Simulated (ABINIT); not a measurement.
# Quasiparticle gap of In2S3 (R-3c) in ABINIT, part 3 of 3

How does a plane-wave GW calculation on In2S3 (R-3c) run from the first input to the gap?

ABINIT 10.8.3; PBEsol and many-body steps on it, plane waves. Known limits of the many-body steps: not at the basis limit; exchange with frozen shells missing; mesh may overstate the screening; no spin-orbit coupling; coarse k mesh.

So far. Step 4 (Empty states on the mesh, 2×2×2 mesh, 145 bands): On this mesh the gap is 0.611 eV. The earlier step found 0.470 eV, so this mesh misses an edge. Step 5 (Screening, 2×2×2 mesh, 133 bands, screening to 87.1 eV): Local fields lower ε∞ by 5 %. On a Γ-centred mesh this coarse the value itself is usually too large, while a short band sum pulls it down.

### Step 6. Self-energy, 2×2×2 mesh, 133 bands, screening to 87.1 eV

The self-energy is evaluated for the states that the input lists, and the levels follow from it, in one-shot runs by the linearised quasiparticle equation.

This step: G0W0 on PBEsol, plane waves, norm-conserving pseudopotentials.

File run.abi:

```
acell 3*1.0 Angstrom
rprim 
  3.280500000020 1.893997558088 5.856666666700
  -3.280500000020 1.893997558088 5.856666666700
  0.000000000000 -3.787995116177 5.856666666700
ntypat 2
znucl 49 16
natom 10
typat 1 1 1 1 2 2 2 2 2 2
xred 
  0.355000000000 0.355000000000 0.355000000000
  0.145000000000 0.145000000000 0.145000000000
  0.645000000000 0.645000000000 0.645000000000
  0.855000000000 0.855000000000 0.855000000000
  0.560000000000 0.940000000000 0.250000000000
  0.250000000000 0.560000000000 0.940000000000
  0.940000000000 0.250000000000 0.560000000000
  0.440000000000 0.060000000000 0.750000000000
  0.750000000000 0.440000000000 0.060000000000
  0.060000000000 0.750000000000 0.440000000000
pp_dirpath "pseudos"
pseudos "In.upf, S.upf"
ecut 31
ngkpt 2 2 2
nshiftk 1
shiftk 0 0 0
kptopt 1
chksymbreak 0
istwfk *1
occopt 1
irdwfk 1
optdriver 4
nband 133
gwcalctyp 0
ecutsigx 31
symsigma 1
nkptgw 2
kptgw 
  0.5000000000 0.0000000000 0.0000000000
  0.0000000000 0.0000000000 0.0000000000
bdgw 
  43 46
  43 46
ecuteps 3.2
irdscr 1
ppmodel 1
indata_prefix "in"
outdata_prefix "out"
tmpdata_prefix "tmp"
```

The run is started by

```sh
$ OMP_NUM_THREADS=1 mpirun -n 4 abinit run.abi > log
```

Numbers of over 12 decimals in the logs are rounded to 6 here.

Output:

```text
.Version 10.8.3 of ABINIT. v10.8.2 released Aug 2026.

 Symmetries : space group R-3 c (#167); Bravais hR (rhombohedral)
[... echo of the input left out ...]
== DATASET  1 ==================================================================
-   mpi_nproc: 4, omp_nthreads: 1 (-1 if OMP is not activated)

--- !DatasetInfo
iteration_state: {dtset: 1, }
dimensions: {natom: 10, nkpt: 4, mband: 133, nsppol: 1, nspinor: 1, nspden: 1, mpw: 12219, }
cutoff_energies: {ecut:  31.0, pawecutdg:  -1.0, }
electrons: {nelect:   8.80000000E+01, charge:   0.00000000E+00, occopt:   1.00000000E+00, tsmear:   1.00000000E-02, }

 SIGMA: Calculation of the GW corrections

 Based on a program developped by R.W. Godby, V. Olevano, G. Onida, and L. Reining.
 Incorporated in ABINIT by V. Olevano, G.-M. Rignanese, and M. Torrent.
.Using double precision arithmetic ; gwpc =  8

[... cell and pseudopotentials left out ...]
--------------------------------------------------------------------------------

 ==== K-mesh for the wavefunctions ====
 Number of points in the irreducible wedge :     4
[... list of points left out ...]
 Together with 12 symmetry operations and time-reversal symmetry
 yields     8 points in the full Brillouin Zone.

 ==== Q-mesh for screening function ====
 Number of points in the irreducible wedge :     4
[... list of points left out ...]
 Together with 12 symmetry operations and time-reversal symmetry
 yields     8 points in the full Brillouin Zone.

 vcoul_init : cutoff-mode = AUXILIARY_FUNCTION
 q-points for optical limit:   1
     1)      0.000010    0.000020    0.000030
 setmesh: FFT mesh size selected  =    72x   72x   72
          total number of points  =       373248

 Number of electrons calculated from density =   88.0000; Expected =   88.0000
 average of density, n =  0.059726
 r_s =    1.5870
 omega_plasma =   23.5743 [eV]

 === KS Band Gaps ===
  >>>> For spin  1
   Minimum direct gap =   0.6855 [eV], located at k-point      :   0.0000  0.0000  0.0000
   Fundamental gap    =   0.6104 [eV], Top of valence bands at :   0.5000  0.0000  0.0000
                                       Bottom of conduction at :   0.0000  0.0000  0.0000
 SIGMA fundamental parameters:
 PLASMON POLE MODEL  1
 number of plane-waves for SigmaX                12219
 number of plane-waves for SigmaC and W            405
 number of plane-waves for wavefunctions         12219
 number of bands                                   133
 number of independent spin polarizations            1
 number of spinorial components                      1
 number of k-points in IBZ                           4
 number of q-points in IBZ                           4
 number of symmetry operations                      12
 number of k-points in BZ                            8
 number of q-points in BZ                            8
 number of frequencies for dSigma/dE                 9
 frequency step for dSigma/dE [eV]                0.25
 number of omega for Sigma on real axis              0
 max omega for Sigma on real axis  [eV]           0.00
 zcut for avoiding poles [eV]                     0.10

 EPSILON^-1 parameters (SCR file):
 dimension of the eps^-1 matrix on file            405
 dimension of the eps^-1 matrix used               405
 number of plane-waves for wavefunctions         12219
 number of bands                                   133
 number of q-points in IBZ                           4
 number of frequencies                               2
 number of real frequencies                          1
 number of imag frequencies                          1

 matrix elements of self-energy operator (all in [eV])

 Perturbative Calculation

--- !SelfEnergy_ee
iteration_state: {dtset: 1, }
kpoint     : [   0.500,    0.000,    0.000, ]
spin       : 1
KS_gap     :    2.398
QP_gap     :    2.929
Delta_QP_KS:    0.532
data: !SigmaeeData |
     Band     E0 <VxcDFT>   SigX SigC(E0)      Z dSigC/dE  Sig(E)    E-E0       E
       43   4.173 -13.255 -15.488   2.708   0.772  -0.296 -12.888   0.367   4.539
       44   4.173 -13.255 -15.488   2.708   0.772  -0.296 -12.888   0.367   4.539
       45   6.570 -12.226  -8.492  -2.605   0.797  -0.255 -11.327   0.899   7.469
       46   6.570 -12.226  -8.492  -2.605   0.797  -0.255 -11.327   0.899   7.469

--- !SelfEnergy_ee
iteration_state: {dtset: 1, }
kpoint     : [   0.000,    0.000,    0.000, ]
spin       : 1
KS_gap     :    0.685
QP_gap     :    1.325
Delta_QP_KS:    0.639
data: !SigmaeeData |
     Band     E0 <VxcDFT>   SigX SigC(E0)      Z dSigC/dE  Sig(E)    E-E0       E
       43   4.098 -13.116 -15.484   2.762   0.770  -0.298 -12.812   0.303   4.401
       44   4.098 -13.116 -15.484   2.762   0.770  -0.298 -12.812   0.303   4.401
       45   4.783 -12.975  -9.150  -2.647   0.800  -0.250 -12.033   0.943   5.726
       46   6.558 -12.534  -9.099  -2.370   0.790  -0.266 -11.693   0.841   7.399

== END DATASET(S) ==============================================================
================================================================================

 -outvars: echo values of variables after computation  --------
           etotal      0.0000000000E+00
            nband         133
             nkpt           4
          spgroup         167
 [... the other variables as echoed above ...]

 Calculation completed.
```

It took 14 s on 4 MPI ranks of Arm Neoverse V2, shared host; peak memory 2 GiB; 57 s of CPU time.

This step gave:

| Property | Result |
| --- | --- |
| G0W0 gap on the points computed | 1.187 eV |
| starting gap on the mesh | 0.6106 eV |
| k of the valence top | 0.5, 0, 0 |
| k of the conduction bottom | 0, 0, 0 |
| Z at the valence top | 0.772 |
| Z at the conduction bottom | 0.8 |
| least direct G0W0 gap on the computed points | 1.325 eV |

The gap on the mesh goes from 0.61 eV to 1.19 eV, a correction of +0.58 eV. The start differs from the 0.47 eV found before because the two sample other k points.

Limits: finite bands, cutoff and mesh; exchange with frozen shells missing; no spin-orbit coupling; coarse k mesh. v1 is the top filled band, c1 the lowest empty one. The levels before and after the correction (eV, zero at the valence-band top of each column):

|  | conduction bottom | valence top |
| --- | --- | --- |
| Kohn-Sham | 0.61 | 0.00 |
| G0W0 | 1.19 | 0.00 |

|  | level | energy (eV) |
| --- | --- | --- |
| Kohn-Sham | (0.5 0 0) v2-v1 | 0.000 |
| Kohn-Sham | (0.5 0 0) c1-c2 | 2.398 |
| Kohn-Sham | Γ v2-v1 | -0.075 |
| Kohn-Sham | Γ c1 | 0.611 |
| Kohn-Sham | Γ c2 | 2.385 |
| G0W0 | (0.5 0 0) v2-v1 | 0.000 |
| G0W0 | (0.5 0 0) c1-c2 | 2.930 |
| G0W0 | Γ v2-v1 | -0.138 |
| G0W0 | Γ c1 | 1.187 |
| G0W0 | Γ c2 | 2.860 |

### Step 7. Where the time went

Times are wall times on 4 MPI ranks of Arm Neoverse V2, shared host, good to a factor of about two.

| step | time | share | memory (GiB) |
| --- | --- | --- | --- |
| ground state | 2.8 min | 26 % | 0.84 |
| bands along the symmetry lines | 3.3 min | 31 % | 0.7 |
| empty states on the mesh | 2.9 min | 27 % | 0.58 |
| screening | 90 s | 14 % | 2.9 |
| self-energy | 14 s | 2 % | 2.0 |

### Step 8. Results

```
PBEsol gap                           : 0.45 eV, indirect
G0W0 gap on the mesh                 : 1.19 eV
G0W0 gap over the zone (rigid shift) : 1.03 eV
GW settings                          : 2×2×2 mesh, 133 bands, screening to 87.1 eV, Godby-Needs plasmon pole
known limits                         : not at the basis limit; exchange with frozen shells missing; mesh may overstate the screening; no spin-orbit coupling; coarse k mesh
```

What this shows: G0W0 moves the gap on the mesh from 0.61 eV to 1.19 eV (+0.58 eV), with Z of 0.77 and 0.80 at the edges. The mesh misses the band edges by 0.16 eV in all; a rigid shift gives 1.03 eV for the zone. Local fields lower the RPA ε∞ on this mesh from 43.76 to 41.47; a Γ-centred mesh this coarse tends to raise both, most where the direct gap is narrow, while a short band sum lowers them. Only 2 of the mesh's irreducible points were corrected, so a valley elsewhere could overtake. Bands and cutoff are finite, so the gap is not at the basis limit. The miss can reach some tenths of an eV and take either sign; the mesh is an error of its own. In the G0W0 run levels were corrected at 2 k points alone, so a gap called «on the mesh» is the least over those, and an edge elsewhere would be missed. A denser mesh or path gives a starting gap of 0.45 eV: the GW mesh misses a band edge, so its gaps are not the fundamental one. The 2×2×2 mesh is coarse for this cell, which bears on the long-range parts of exchange and screening. The norm-conserving file of at least one element keeps a d shell over frozen s and p shells of the same row. Exchange with those shells is missing from the self-energy, an error of 0.3 to 0.9 eV in cases checked, whose sign depends on which edge lies on those atoms. The RPA ε∞ on this mesh reaches over 25; with a narrow direct gap a coarse mesh can overstate it, and the correction is then too small. The many-body steps are scalar-relativistic: spin-orbit coupling is not in them.

[Paths, hosts, dates, memory and timing lines, banners, echoed tables and standing remarks are left out of the program output.]

[Logs are printed without paths, hosts, clocks, repeated set-up lines and the standing remarks that a program may print on its own settings, such as how far it seeks lower states.]

[Runs of the session that timed out or met a known fault of the program may be left out.]

[Hosts, paths, dates, database ids (printed as entryN), source tags and the programs' standing remarks are cut or masked in the printed files.]

[G0W0 gaps are taken among the corrected bands and points alone; a level outside them can change the order at an edge.]

[Where the unnamed code stands beside ABINIT at settings called matched, ABINIT's density can come from a denser mesh and the files from another edition; pairs whose starting gaps differed by over 0.03 eV were left out, so agreement reads better than it is.]
